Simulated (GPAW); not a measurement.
**CrClO: which magnetic order is lowest**

Does CrClO prefer parallel or opposed moments, or none?

Method: PBE; plane waves with GPAW's PAW setups, scalar-relativistic, in GPAW 26.7.0.

### Step 1. Starting point

It takes space group Pmmn (No. 59, orthorhombic). The conventional cell has a = 3.190 Å, b = 3.867 Å, c = 7.952 Å, α = 90.00°, β = 90.00°, γ = 90.00°. Cr has 4 O at 1.98 to 2.03 Å and 2 Cl at 2.32 Å nearest. Cl has 2 Cr at 2.32 Å nearest. Nearest to O lie 4 Cr at 1.98 to 2.03 Å. Farther neighbours and most contacts between anions are not listed.

The cell comes from a database of computed structures and need not be the stable phase.

The settings of this session are not all sound (see the inputs), so it shows what such settings give, not the properties of the crystal.

### Step 2. Run 1 (ferro ++)

The parallel start comes first: it fits the smallest cell, keeps the most symmetry and shows whether parallel moments form.

order1.py reads:

```python
import json
import numpy as np
from ase import Atoms
from ase.parallel import paropen, parprint
from gpaw import GPAW

atoms = Atoms(['Cr', 'Cr', 'Cl', 'Cl', 'O', 'O'],
    cell=[[3.19007562, 0.0, 0.0],
         [0.0, 3.86656054, 0.0],
         [0.0, 0.0, 7.95246044]],
    scaled_positions=[[0.0, 0.0, 0.10604032],
         [0.5, 0.5, 0.89395968],
         [0.0, 0.5, 0.68142194],
         [0.5, 0.0, 0.31857806],
         [0.5, 0.0, 0.9478179],
         [0.0, 0.5, 0.0521821]],
    pbc=True,
    magmoms=[3.0, 3.0, 0.0, 0.0, 0.0, 0.0])
atoms.calc = GPAW(mode={'name': 'pw', 'ecut': 700},
    xc='PBE',
    kpts={'size': (4, 4, 2), 'gamma': True},
    occupations={'name': 'fermi-dirac', 'width': 0.01},
    convergence={'density': 1e-05, 'energy': 1e-05},
    maxiter=200,
    symmetry={'tolerance': 1e-4},
    txt='order1.txt')
e = atoms.get_potential_energy(force_consistent=True)
res = {'free_energy': e, 'energy_sigma0': atoms.get_potential_energy(), 'fermi_energy': atoms.calc.get_fermi_level()}
res['moments'] = atoms.get_magnetic_moments().tolist()
res['total'] = atoms.get_magnetic_moment()
parprint('site moments (muB):', np.round(res['moments'], 3))
parprint(f"total moment: {res['total']:.3f} muB")
parprint(f'free energy: {e:.6f} eV')
atoms.calc.write('order1.gpw')
with paropen('results.json', 'w') as f:
    json.dump(res, f)
```

The run is started by

```
$ OMP_NUM_THREADS=1 python3 order1.py > order1.log
```

The log of the run:

```text
site moments (muB): [ 2.746  2.746  0.005  0.005 -0.004 -0.004]
total moment: 6.000 muB
free energy: -42.217731 eV

--- order1.txt ---
Input parameters:
  mode=PW(ecut=700),
  convergence={'density': 1e-05, 'energy': 1e-05},
  kpts=MonkhorstPack(size=(4, 4, 2), gamma=True),
  maxiter=200,
  occupations=Occupations(name='fermi-dirac', width=0.01),
  symmetry=Symmetry(tolerance=0.0001),
  xc=XC(name='PBE')

Diagonalizing LCAO Hamiltonian
Converting LCAO to pw mode
   .-------.
  /|       |
 * |  Cr   |
 | | O     |
 |Cl       |
 | |       |
 | |       |
 | |       |
 | |       |
 | | Cl    |
 |O.-------.
 Cr       /
 *-------*

Atoms  # Å, Bohr magnetons
|   | symbol |        x |        y |        z |    initial magnetic moments |
|---|--------|----------|----------|----------|-----------------------------|
| 0 |     Cr | 0.000000 | 0.000000 | 0.843281 | ( 0.0000,  0.0000,  3.0000) |
| 1 |     Cr | 1.595038 | 1.933280 | 7.109179 | ( 0.0000,  0.0000,  3.0000) |
| 2 |     Cl | 0.000000 | 1.933280 | 5.418981 | ( 0.0000,  0.0000,  0.0000) |
| 3 |     Cl | 1.595038 | 0.000000 | 2.533479 | ( 0.0000,  0.0000,  0.0000) |
| 4 |      O | 1.595038 | 0.000000 | 7.537484 | ( 0.0000,  0.0000,  0.0000) |
| 5 |      O | 0.000000 | 1.933280 | 0.414976 | ( 0.0000,  0.0000,  0.0000) |

Unit cell  # Å
| periodic |        x |        y |        z |  lengths |    angles |
|----------|----------|----------|----------|----------|-----------|
|      yes | 3.190076 | 0.000000 | 0.000000 | 3.190076 | 90.000000 |
|      yes | 0.000000 | 3.866561 | 0.000000 | 3.866561 | 90.000000 |
|      yes | 0.000000 | 0.000000 | 7.952460 | 7.952460 | 90.000000 |

Number of symmetries: 4

BZ-sampling:
  Number of BZ points: 32
  Number of IBZ points: 18

  Monkhorst-Pack size: [4, 4, 2]
  Monkhorst-Pack shift: [0.125, 0.125, 0.25]

K-points  # in reciprocal-cell coordinates
|     |                                coordinates |     weight |
|-----|--------------------------------------------|------------|
|   0 | (  0.00000000,   0.00000000,   0.00000000) | 0.03125000 |
|   1 | (  0.00000000,   0.00000000,   0.50000000) | 0.03125000 |
|   2 | (  0.00000000,   0.25000000,   0.00000000) | 0.06250000 |
|   3 | (  0.00000000,   0.25000000,   0.50000000) | 0.06250000 |
|   4 | (  0.00000000,   0.50000000,   0.00000000) | 0.03125000 |
|   5 | (  0.00000000,   0.50000000,   0.50000000) | 0.03125000 |
|   6 | (  0.25000000,   0.00000000,   0.00000000) | 0.06250000 |
|   7 | (  0.25000000,   0.00000000,   0.50000000) | 0.06250000 |
|   8 | (  0.25000000,   0.25000000,   0.00000000) | 0.12500000 |
|   9 | (  0.25000000,   0.25000000,   0.50000000) | 0.12500000 |
| ... |                                            |            |
|  17 | (  0.50000000,   0.50000000,   0.50000000) | 0.03125000 |

Plane wave coefficients: 4150
Cutoff: 700.0 eV

Spin-components: 2 (collinear spins)
Bands:           31
Projectors:      32
Spin-degeneracy: 1
Datatype:        complex128

Parallelization:
  kpt:    1
  domain: 1
  band:   1

Density:
  Valence electrons: 38.0
  Components: 2
  Grid points: [20 24 49]
  Charge: 0.0  # |e|

Potential:
  Grid points: [20 24 49]

species:
  Cr:
    name:    Chromium
    Z:       24.0
    valence: 6
    core:    18
    charge:  0.0  # [|e|]
    compensation charges:
      type: gauss
      rc: 0.35  # [Å]
      lmax: 2
    cutoffs:
      filter: 2.14  # [Å]
      core: 3.04  # [Å]
    projectors
    | kind |    occ | energy [eV] | rcut [Å] |
    |------|--------|-------------|----------|
    |   4s |  1.000 |      -4.007 |    1.164 |
    |   4p |  0.000 |      -0.989 |    1.217 |
    |   3d |  5.000 |      -2.913 |    1.111 |
    |    s |        |      23.205 |    1.164 |
    |    p |        |      26.223 |    1.217 |
    |    d |        |      24.299 |    1.111 |

    Using partial waves for Cr as LCAO basis

  Cl:
    name:    Chlorine
    Z:       17.0
    valence: 7
    core:    10
    charge:  0.0  # [|e|]
    compensation charges:
      type: gauss
      rc: 0.25  # [Å]
      lmax: 2
    cutoffs:
      filter: 1.40  # [Å]
      core: 1.49  # [Å]
    projectors
    | kind |    occ | energy [eV] | rcut [Å] |
    |------|--------|-------------|----------|
    |   3s |  2.000 |     -20.689 |    0.794 |
    |   3p |  5.000 |      -8.594 |    0.794 |
    |    s |        |       6.523 |    0.794 |
    |    p |        |      18.617 |    0.794 |
    |    d |        |       0.000 |    0.794 |

    Using partial waves for Cl as LCAO basis

  O:
    name:    Oxygen
    Z:       8.0
    valence: 6
    core:    2
    charge:  0.0  # [|e|]
    compensation charges:
      type: gauss
      rc: 0.21  # [Å]
      lmax: 2
    cutoffs:
      filter: 1.17  # [Å]
      core: 0.83  # [Å]
    projectors
    | kind |    occ | energy [eV] | rcut [Å] |
    |------|--------|-------------|----------|
    |   2s |  2.000 |     -23.961 |    0.688 |
    |   2p |  4.000 |      -9.029 |    0.598 |
    |    s |        |       3.251 |    0.688 |
    |    p |        |      18.182 |    0.598 |
    |    d |        |       0.000 |    0.619 |

    Using partial waves for O as LCAO basis

Reference energy: -86356.358293  # eV

eigensolver:
  PPCG
  Converge bands: occupied
  niter=2

density mixing:
  MSR1-Mixer
  Pratt-step length: 0.05
  Maximum mixing coefficient: 0.75
  Old densities: 10
  SVD Regularization: 0.005
  Good broyden scale: 1.0
  Trust region scale: 1.0
  Backstep threshold: 4.0
  History deletion threshold: 6.0
  Fourier metric: weight=20.0, sigma=0.015

occupation numbers:
  Fermi-Dirac:
    width: 0.0100  # eV

poisson solver:
  ecut: 5600.0  # eV

xc functional:
  name: PBE with 2 nearest neighbor stencil

convergence criteria:
- Maximum integral of absolute [dens]ity change: 1e-05 electrons / valence electron
- Maximum [total energy] change in last 3 cyles: 1e-05 eV / valence electron
- Maximum integral of absolute [eigenst]ate change: 4e-08 eV^2 / valence electron
maximum number of iterations: 200

SCF iterations
|iter     |      energy | eigst |  dens |  magmom |
|---------|-------------|-------|-------|---------|
|iter:   1|       0s |  -43.591751 | +0.24 |       |  +5.9657|
|iter:   2|       5s |  -42.788273 | -1.36 | -0.77 |  +5.9667|
|iter:   3|      11s |  -42.293498 | -0.95 | -0.82 |  +5.9967|
|iter:   4|      16s |  -42.095604 | -1.60 | -1.04 |  +6.0024|
|iter:   5|      22s |  -42.188636 | -1.90 | -1.29 |  +6.0028|
|iter:   6|      27s |  -42.215841 | -2.66 | -1.69 |  +6.0027|
|iter:   7|      32s |  -42.217630 | -3.86 | -2.33 |  +6.0011|
|iter:   8|      37s |  -42.217740 | -4.69 | -2.95 |  +6.0004|
|iter:   9|      42s |  -42.217727c| -5.29 | -3.19 |  +6.0002|
|iter:  10|      47s |  -42.217729c| -6.01 | -3.48 |  +6.0000|
|iter:  11|      52s |  -42.217731c| -6.59 | -3.97 |  +6.0000|
|iter:  12|      57s |  -42.217731c| -7.09 | -4.24 |  +6.0000|
|iter:  13|      60s |  -42.217731c| -7.58c| -4.63 |  +6.0000|
|iter:  14|      63s |  -42.217731c| -7.80c| -5.14c|  +6.0000|

Converged in 14 steps
Energy contributions relative to reference atoms: (reference = -86356.358293)

Energy contributions:
  Kinetic:           5.364943
  Coulomb:         -17.040336
  Zero:              0.967719
  External:          0.000000
  Xc:              -31.510057
  Entropy:          -0.000000
  Spinorbit:         0.000000
  ----------------------------
  Free energy:     -42.217731
  Extrapolated:    -42.217731

dipole moment: (-28.706310, -34.793748, 0.000102)  # |e|*Ang

Total magnetic moment: (0.000000, 0.000000, 6.000000)

Local magnetic moments
|        x |        y |         z |
|----------|----------|-----------|
| 0.000000 | 0.000000 |  2.745946 |  # Cr   0
| 0.000000 | 0.000000 |  2.745945 |  # Cr   1
| 0.000000 | 0.000000 |  0.004576 |  # Cl   2
| 0.000000 | 0.000000 |  0.004576 |  # Cl   3
| 0.000000 | 0.000000 | -0.003586 |  # O    4
| 0.000000 | 0.000000 | -0.003588 |  # O    5

Fermi level: 4.745
Eigenvalues  # (at kpt = [0.000, 0.000, 0.000])
| band index |      eig [eV] | occ [0-1] |      eig [eV] | occ [0-1] |
|------------|---------------|-----------|---------------|-----------|
|          0 |       -15.560 |     1.000 |       -15.484 |     1.000 |
|        ... |               |           |               |           |
|         11 |         1.073 |     1.000 |         1.338 |     1.000 |
|         12 |         1.189 |     1.000 |         1.544 |     1.000 |
|         13 |         1.371 |     1.000 |         1.616 |     1.000 |
|         14 |         1.466 |     1.000 |         1.673 |     1.000 |
|         15 |         2.133 |     1.000 |         2.142 |     1.000 |
|         16 |         2.290 |     1.000 |         5.500 |     0.000 |
|         17 |         2.783 |     1.000 |         5.667 |     0.000 |
|         18 |         3.092 |     1.000 |         5.810 |     0.000 |
|         19 |         3.178 |     1.000 |         6.548 |     0.000 |
|         20 |         3.867 |     1.000 |         6.701 |     0.000 |
|         21 |         4.233 |     1.000 |         6.856 |     0.000 |
|         22 |         5.192 |     0.000 |         6.932 |     0.000 |
|         23 |         5.675 |     0.000 |         7.210 |     0.000 |
|         24 |         6.020 |     0.000 |         7.275 |     0.000 |
|         25 |         6.023 |     0.000 |         7.329 |     0.000 |
|         26 |         9.076 |     0.000 |         9.450 |     0.000 |
|        ... |               |           |               |           |
|         30 |        13.260 |     0.000 |        13.870 |     0.000 |

Gap: 0.706 eV
Transition (v -> c):
  (s=0, k=1, n=21, [0.00, 0.00, 0.50]) -> (s=0, k=7, n=22, [0.25, 0.00, 0.50])
Direct/indirect transitions are different
Direct gap: 0.795 eV
Transition at: (s=0, k=1, n=21, [0.00, 0.00, 0.50])
```

Run time: 74 s. Hardware: 1 MPI rank of Intel Xeon Platinum 8488C (Sapphire Rapids), shared host; peak memory 0.29 GiB.

Spin moment in the augmentation sphere by atom:

```tsv
atom	spin moment in the augmentation sphere (μB)
Cr1	2.75
Cr2	2.75
Cl3	0.00
Cl4	0.00
O5	0.00
O6	0.00
```

Numbers from this step:

```
magnetization : 6 μB
final state   : ferromagnetic
```

After 14 cycles the largest moment stands at 2.75 μB.

### Step 3. Order 2, typed as antiferro +-

Reversing part of the moments tests the sign of the couplings between them.

order2.py is the script of step 2 with these lines changed:

```diff
@@ -17,3 +17,3 @@
     pbc=True,
-    magmoms=[3.0, 3.0, 0.0, 0.0, 0.0, 0.0])
+    magmoms=[3.0, -3.0, 0.0, 0.0, 0.0, 0.0])
 atoms.calc = GPAW(mode={'name': 'pw', 'ecut': 700},
@@ -25,3 +25,3 @@
     symmetry={'tolerance': 1e-4},
-    txt='order1.txt')
+    txt='order2.txt')
 e = atoms.get_potential_energy(force_consistent=True)
@@ -33,3 +33,3 @@
 parprint(f'free energy: {e:.6f} eV')
-atoms.calc.write('order1.gpw')
+atoms.calc.write('order2.gpw')
 with paropen('results.json', 'w') as f:
```

The run is started by

```
$ OMP_NUM_THREADS=1 python3 order2.py > order2.log
```

The log of the run:

```text
site moments (muB): [ 2.685e+00 -2.685e+00  1.000e-03 -1.000e-03 -1.000e-02  1.000e-02]
total moment: 0.000 muB
free energy: -42.209575 eV

--- order2.txt ---
Input parameters:
  mode=PW(ecut=700),
  convergence={'density': 1e-05, 'energy': 1e-05},
  kpts=MonkhorstPack(size=(4, 4, 2), gamma=True),
  maxiter=200,
  occupations=Occupations(name='fermi-dirac', width=0.01),
  symmetry=Symmetry(tolerance=0.0001),
  xc=XC(name='PBE')

Diagonalizing LCAO Hamiltonian
Converting LCAO to pw mode
   .-------.
  /|       |
 * |  Cr   |
 | | O     |
 |Cl       |
 | |       |
 | |       |
 | |       |
 | |       |
 | | Cl    |
 |O.-------.
 Cr       /
 *-------*

Atoms  # Å, Bohr magnetons
|   | symbol |        x |        y |        z |    initial magnetic moments |
|---|--------|----------|----------|----------|-----------------------------|
| 0 |     Cr | 0.000000 | 0.000000 | 0.843281 | ( 0.0000,  0.0000,  3.0000) |
| 1 |     Cr | 1.595038 | 1.933280 | 7.109179 | ( 0.0000,  0.0000, -3.0000) |
| 2 |     Cl | 0.000000 | 1.933280 | 5.418981 | ( 0.0000,  0.0000,  0.0000) |
| 3 |     Cl | 1.595038 | 0.000000 | 2.533479 | ( 0.0000,  0.0000,  0.0000) |
| 4 |      O | 1.595038 | 0.000000 | 7.537484 | ( 0.0000,  0.0000,  0.0000) |
| 5 |      O | 0.000000 | 1.933280 | 0.414976 | ( 0.0000,  0.0000,  0.0000) |

Unit cell  # Å
| periodic |        x |        y |        z |  lengths |    angles |
|----------|----------|----------|----------|----------|-----------|
|      yes | 3.190076 | 0.000000 | 0.000000 | 3.190076 | 90.000000 |
|      yes | 0.000000 | 3.866561 | 0.000000 | 3.866561 | 90.000000 |
|      yes | 0.000000 | 0.000000 | 7.952460 | 7.952460 | 90.000000 |

Number of symmetries: 4

BZ-sampling:
  Number of BZ points: 32
  Number of IBZ points: 18

  Monkhorst-Pack size: [4, 4, 2]
  Monkhorst-Pack shift: [0.125, 0.125, 0.25]

Plane wave coefficients: 4150
Cutoff: 700.0 eV

Spin-components: 2 (collinear spins)
Bands:           27
Projectors:      32
Spin-degeneracy: 1
Datatype:        complex128

Parallelization:
  kpt:    1
  domain: 1
  band:   1

Density:
  Valence electrons: 38.0
  Components: 2
  Grid points: [20 24 49]
  Charge: 0.0  # |e|

Potential:
  Grid points: [20 24 49]

[... setups left out ...]
Reference energy: -86356.358293  # eV

eigensolver:
  PPCG
  Converge bands: occupied
  niter=2

density mixing:
  MSR1-Mixer
  Pratt-step length: 0.05
  Maximum mixing coefficient: 0.75
  Old densities: 10
  SVD Regularization: 0.005
  Good broyden scale: 1.0
  Trust region scale: 1.0
  Backstep threshold: 4.0
  History deletion threshold: 6.0
  Fourier metric: weight=20.0, sigma=0.015

occupation numbers:
  Fermi-Dirac:
    width: 0.0100  # eV

poisson solver:
  ecut: 5600.0  # eV

xc functional:
  name: PBE with 2 nearest neighbor stencil

convergence criteria:
- Maximum integral of absolute [dens]ity change: 1e-05 electrons / valence electron
- Maximum [total energy] change in last 3 cyles: 1e-05 eV / valence electron
- Maximum integral of absolute [eigenst]ate change: 4e-08 eV^2 / valence electron
maximum number of iterations: 200

SCF iterations
|iter     |      energy | eigst |  dens |  magmom |
|---------|-------------|-------|-------|---------|
|iter:   1|       0s |  -43.724705 | +0.27 |       |  +0.0000|
|iter:   2|       5s |  -42.892904 | -1.24 | -0.80 |  +0.0000|
|iter:   3|      10s |  -42.222595 | -0.84 | -0.84 |  -0.0000|
|iter:   4|      14s |  -42.107386 | -1.47 | -1.08 |  +0.0000|
|iter:   5|      19s |  -42.176869 | -1.73 | -1.31 |  -0.0000|
|iter:   6|      24s |  -42.207319 | -2.53 | -1.67 |  +0.0000|
|iter:   7|      29s |  -42.209470 | -3.70 | -2.32 |  +0.0000|
|iter:   8|      34s |  -42.209561 | -4.43 | -2.99 |  -0.0000|
|iter:   9|      38s |  -42.209571c| -5.15 | -3.41 |  -0.0000|
|iter:  10|      43s |  -42.209574c| -5.87 | -3.99 |  +0.0000|
|iter:  11|      47s |  -42.209575c| -6.46 | -4.36 |  -0.0000|
|iter:  12|      51s |  -42.209575c| -7.00 | -4.67 |  +0.0000|
|iter:  13|      56s |  -42.209575c| -7.62c| -5.40c|  +0.0000|

Converged in 13 steps
Energy contributions relative to reference atoms: (reference = -86356.358293)

Energy contributions:
  Kinetic:           3.947277
  Coulomb:         -15.838183
  Zero:              0.970983
  External:          0.000000
  Xc:              -31.289652
  Entropy:          -0.000000
  Spinorbit:         0.000000
  ----------------------------
  Free energy:     -42.209575
  Extrapolated:    -42.209575

dipole moment: (-28.709848, -34.798035, 0.000098)  # |e|*Ang

Total magnetic moment: (0.000000, 0.000000, 0.000000)

Local magnetic moments
|        x |        y |         z |
|----------|----------|-----------|
| 0.000000 | 0.000000 |  2.684678 |  # Cr   0
| 0.000000 | 0.000000 | -2.684678 |  # Cr   1
| 0.000000 | 0.000000 |  0.000802 |  # Cl   2
| 0.000000 | 0.000000 | -0.000802 |  # Cl   3
| 0.000000 | 0.000000 | -0.010178 |  # O    4
| 0.000000 | 0.000000 |  0.010178 |  # O    5

Fermi level: 4.509
Eigenvalues  # (at kpt = [0.000, 0.000, 0.000])
| band index |      eig [eV] | occ [0-1] |      eig [eV] | occ [0-1] |
|------------|---------------|-----------|---------------|-----------|
|          0 |       -15.476 |     1.000 |       -15.476 |     1.000 |
|        ... |               |           |               |           |
|         11 |         1.253 |     1.000 |         1.253 |     1.000 |
|         12 |         1.455 |     1.000 |         1.455 |     1.000 |
|         13 |         1.490 |     1.000 |         1.490 |     1.000 |
|         14 |         1.545 |     1.000 |         1.545 |     1.000 |
|         15 |         2.140 |     1.000 |         2.140 |     1.000 |
|         16 |         2.641 |     1.000 |         2.641 |     1.000 |
|         17 |         3.062 |     1.000 |         3.062 |     1.000 |
|         18 |         4.063 |     1.000 |         4.063 |     1.000 |
|         19 |         5.267 |     0.000 |         5.267 |     0.000 |
|         20 |         5.878 |     0.000 |         5.878 |     0.000 |
|         21 |         6.062 |     0.000 |         6.062 |     0.000 |
|         22 |         6.072 |     0.000 |         6.072 |     0.000 |
|         23 |         6.798 |     0.000 |         6.798 |     0.000 |
|         24 |         7.002 |     0.000 |         7.002 |     0.000 |
|         25 |         7.231 |     0.000 |         7.231 |     0.000 |
|         26 |         9.259 |     0.000 |         9.259 |     0.000 |

Gap: 1.179 eV
Transition (v -> c):
  (s=0, k=0, n=18, [0.00, 0.00, 0.00]) -> (s=1, k=1, n=19, [0.00, 0.00, 0.50])
Direct/indirect transitions are different
Direct gap: 1.191 eV
Transition at: (s=0->1, k=1, n=18, [0.00, 0.00, 0.50])
```

Run time: 66 s. Hardware: 1 MPI rank; peak memory 0.28 GiB.

Spin moment in the augmentation sphere by atom:

```tsv
atom	spin moment in the augmentation sphere (μB)
Cr1	2.68
Cr2	-2.68
Cl3	0.00
Cl4	0.00
O5	-0.01
O6	0.01
```

Numbers from this step:

```
magnetization : 0 μB
final state   : antiferromagnetic
```

It lies 4.08 meV a seeded atom over the first start, and its largest moment is 2.68 μB against 2.75 μB.

[end of part 1 of 2]

[Logs and program files are shortened in this print: banners, set-up blocks, solver, clock and traceback lines can be left out without a mark of their own.]

[Logs are printed without paths, hosts, clocks, repeated set-up lines and the standing remarks that a program may print on its own settings, such as how far it seeks lower states.]

[Hosts, paths, dates, database ids (printed as entryN), source tags and the programs' standing remarks are cut or masked in the printed files.]

[Where a cell is said to come from a database of computed structures, the database is the Materials Project.]
